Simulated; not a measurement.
# How well the gap of SrHfO3 (P4mm) can be computed, part 3 of 3

Wanted: the gap of SrHfO3 (P4mm) by functionals, hybrids and G0W0, carried to the basis limit, with what remains uncertain.

Density functionals, hybrids, G0W0, plane waves, PAW. Known limits of the many-body steps: not at the basis limit; no spin-orbit coupling; coarse k mesh.

So far. Step 10 (G0W0@HSE06, 4×4×4 mesh, 261 empty bands, screening to …): Against the run with 4×4×4 mesh, 261 empty bands, screening to 138 eV, PAW set soft_1 files on LDA, the gap moves by +0.60 eV, while the start moved by +1.72 eV. Step 11 (G0W0@LDA, 4×4×4 mesh, 261 empty bands, screening to 138 …): Against the run with 4×4×4 mesh, 261 empty bands, screening to 138 eV, PAW set soft_1 files, the gap moves by −0.020 eV.

In doubt: masses and optical values from hybrid runs of this build are listed as unsure (steps 10, 13), which bears on the screening that GW takes from such a start.

### Step 12. G0W0@LDA, 4×4×4 mesh, 261 empty bands, screening to 138 eV, hard PAW files

Other atomic data (hard PAW) test the pseudisation: the cutoff goes from 420 to 930 eV, with the same valence electrons.

This step: G0W0 on LDA, plane waves, PAW.

Input file input.yaml:

```yaml
crystal:
  lattice:
    - [4.138109, 0.0, 0.0]
    - [0.0, 4.138109, 0.0]
    - [0.0, 0.0, 4.146736]
  atoms:
    - { symbol: Sr, position: [0.5, 0.5, 0.514816] }
    - { symbol: Hf, position: [0.0, 0.0, 0.992819] }
    - { symbol: O, position: [0.5, 0.0, 0.975217] }
    - { symbol: O, position: [0.0, 0.5, 0.975217] }
    - { symbol: O, position: [0.0, 0.0, 0.485932] }
kpoints:
  mp_grid: { grid: [4, 4, 4] }
hamiltonian:
  xc: lda
  pseudopotentials: { kind: paw, source: dft }
scf:
  occupations: { method: fixed }
gw:
  n_empty_bands: 261
  ecut_chi: 138
  qp_bands: [v2, c2]
  qp_kpoints: band_edges
  screening: { model: contour_deformation }
```

Started as:

```bash
$ dft run input.yaml --threads 3 --pin off --max-ram 92160MiB --backend cuda --events-out ev --progress --plain --runs-dir out --devices 1 --max-vram 13GiB
```

Numbers of over 12 decimals in the logs are rounded to 6 here.

What it wrote:

```text
GPUs: using 1 of 1 available (devices: 1).
[...]
GPU FFT provider: cuFFT
GPU libraries: cuBLAS 13.8.2, cuFFT 12.4.0, cuSOLVER 12.3.4
Crystal: 5 atoms, lattice volume = 71.008 Å³
Basis set: ecut = 930 eV, 4577 PW (Γ)
Bands: 33, of which v1, the nominal top of the filled ones, is band 27 counted from 1 (26 counted from 0)
Symmetry: 8 space group operations
[...]
k-points: 18 of 64 (time reversal used)
[...]
1    29     14.7603   -11.3806    -4.5901   -17.2615  0.8065    16.0693    16.0511  root
[...]
17    26      9.8335   -25.5945     4.3200   -20.6943  0.7512     9.2491     9.2534  root
    17    27      9.8335   -25.5945     4.3200   -20.6943  0.7512     9.2491     9.2534  root
    17    28     15.9568    -7.5534    -4.5872   -13.4351  0.8277    17.2690    17.2514  root
    17    29     15.9568    -7.5534    -4.5872   -13.4351  0.8277    17.2690    17.2514  root
[key lines of the parts left out:]
SCF converged after 10 iterations
Free energy (F): -20612.053340 eV
Fermi energy:    9.833482 eV
```

It took 32 s on 1 × NVIDIA H100 80GB HBM3 (shared by 6 runs) with 3 threads of AMD EPYC 7R13 (Zen 3), shared host; peak memory 1.7 GiB.

This step gave:

| Property | Result |
| --- | --- |
| bands summed | 288 |
| RPA ε∞ on this mesh (eigenvalues) | 4.415, 4.416, 4.416 |
| plane waves in the screening matrix | 251 |
| G0W0 gap on the mesh | 5.394 eV |
| k of the valence top | -0.5, -0.5, -0.5 |
| k of the conduction bottom | 0, 0, 0 |
| starting gap on the mesh | 3.601 eV |
| least direct G0W0 gap on the computed points | 5.687 eV |

Against the run with 4×4×4 mesh, 261 empty bands, screening to 138 eV, PAW set soft_1 files, the gap moves by +0.010 eV.

### Step 13. G0W0@PBE0, 4×4×4 mesh, 261 empty bands, screening to 138 eV, PAW set soft_1 files

This step: G0W0 on PBE0, plane waves, PAW; PAW set soft_1.

input.yaml, as its differences from that of step 12:

```diff
@@ -14,4 +14,4 @@
 hamiltonian:
-  xc: lda
-  pseudopotentials: { kind: paw, source: dft }
+  xc: pbe0
+  pseudopotentials: { kind: paw, paw: { folder: soft_1 } }
 scf:
```

What it wrote:

```text
GPUs: using 1 of 1 available (devices: 1).
[...]
GPU FFT provider: cuFFT
GPU libraries: cuBLAS 13.8.2, cuFFT 12.4.0, cuSOLVER 12.3.4
Crystal: 5 atoms, lattice volume = 71.008 Å³
Basis set: ecut = 420 eV, 1357 PW (Γ)
Bands: 33, of which v1, the nominal top of the filled ones, is band 27 counted from 1 (26 counted from 0)
Symmetry: 8 space group operations
[...]
k-points: 18 of 64 (time reversal used)
[...]
1    28     15.0449    -9.6327    -4.1614   -14.1290  0.8579    15.3804    15.3798  root
     1    29     16.1652   -10.7155    -4.1232   -15.2686  0.8483    16.5961    16.5950  root
[...]
17    26      8.7055   -25.7054     3.8417   -22.0687  0.7998     8.9102     8.9106  root
    17    27      8.7055   -25.7054     3.8417   -22.0687  0.7998     8.9102     8.9106  root
    17    28     17.3172    -7.2700    -4.0645   -11.7567  0.8639    17.7404    17.7394  root
    17    29     17.3172    -7.2700    -4.0645   -11.7567  0.8639    17.7404    17.7394  root
[key lines of the parts left out:]
Free energy (F): -20978.087187 eV
Fermi energy:    8.705495 eV
```

Run time: 51 s. Hardware: 1 × NVIDIA H100 80GB HBM3 (shared by 6 runs) with 3 threads; peak memory 1.7 GiB; 58 s of CPU time.

Numbers from this step:

```yaml
bands_summed: 288
rpa_eps_infinity_on_this_mesh_eigenvalues: 3.261, 3.262, 3.262
plane_waves_in_the_screening_matrix: 251
g0w0_gap_on_the_mesh: 6.206 eV
k_of_the_valence_top: -0.5, -0.5, -0.5
k_of_the_conduction_bottom: 0, 0, 0
starting_gap_on_the_mesh: 6.086 eV
least_direct_g0w0_gap_on_the_computed_points: 6.533 eV
```

Against the run with 4×4×4 mesh, 261 empty bands, screening to 138 eV, PAW set soft_1 files on HSE06, the gap moves by +0.22 eV, while the start moved by +0.76 eV.

### Step 14. The ladder

Times are wall times on 1 × NVIDIA H100 80GB HBM3 (shared by 6 runs) with 3 threads of AMD EPYC 7R13 (Zen 3), shared host, good to a factor of about two. G0W0 rows are gaps on the mesh, lowered by the amount that the mesh misses the start's edges, a rough step that assumes the same correction there.

```tsv
level	gap (eV)	least direct gap (eV)	time
LDA	3.61	3.84	7.1 s
LDA+SOC	3.55	3.69	12 s
HSE06	5.33	5.65	21 s
PBE0	6.09	6.40	19 s
G0W0@LDA (92 empty bands)	5.35	-	15 s
G0W0@LDA (261 empty bands)	5.38	-	22 s
G0W0@LDA (562 empty bands)	5.48	-	38 s
G0W0@HSE06 (261 empty bands)	5.99	-	47 s
G0W0@LDA (261 empty bands, plasmon pole)	5.36	-	24 s
G0W0@LDA (261 empty bands, hard PAW)	5.39	-	32 s
G0W0@PBE0 (261 empty bands)	6.21	-	51 s
```

### Step 15. Adding up the best estimate

```tsv
term	eV	running total (eV)
G0W0 on the mesh, top rung	5.481	5.481
to the limit, by a line in one over the bands through the two top rungs	+0.092	5.573
spin-orbit change, from LDA	−0.062	5.511
```

Changes that are not added in, each against a run with equal bands and cutoff:

```tsv
change	eV
start HSE06	+0.60
plasmon pole in place of full frequency	−0.02
hard PAW files	+0.01
start PBE0	+0.82
```

### Step 16. Results

```json
{"LDA gap": "3.61 eV, indirect", "HSE06": "5.33 eV", "PBE0": "6.09 eV", "G0W0, top rung on the mesh": "5.48 eV", "best estimate, G0W0@LDA with spin-orbit change": "5.51 eV", "GW settings of the top rung": "4×4×4 mesh, 562 empty bands, screening to 230 eV, PAW set soft_1 files", "known limits": "one-shot GW, static lattice; one k mesh, untested; coarse k mesh"}
```

The best estimate for G0W0@LDA is 5.51 eV, indirect by LDA+SOC, against 3.55 eV at the start (both with spin-orbit coupling). The pair of rungs below gives a limit −0.17 eV away. Of the changes left open the largest, +0.82 eV, comes from starting at PBE0. Among the functionals HSE06 comes nearest: −0.24 eV from the estimate without its spin-orbit term (5.57 eV). That ranking leans on the start chosen for G0W0. The RPA ε∞ on the GW mesh averages 4.4 against 4.5 from perturbation theory, which takes a denser mesh of its own and holds the xc response as well. All runs took 5.5 min, 70 % of it in G0W0. The 4×4×4 mesh is coarse for this cell (its supercell is 17 Å along the shortest edge). The RPA ε∞ on it, from the LDA start, is 4.39; such meshes misread the long-range screening, most where the gap is narrow.

[Paths, hosts, dates, memory and timing lines, banners, echoed tables and standing remarks are left out of the program output.]

[Logs are printed without paths, hosts, clocks, repeated set-up lines and the standing remarks that a program may print on its own settings, such as how far it seeks lower states.]

[Runs of the session that timed out or met a known fault of the program may be left out.]

[Cells called generated may have been cut or substituted from an entry of the Crystallography Open Database or the Materials Project.]

[Hosts, paths, dates, database ids (printed as entryN), source tags and the programs' standing remarks are cut or masked in the printed files.]
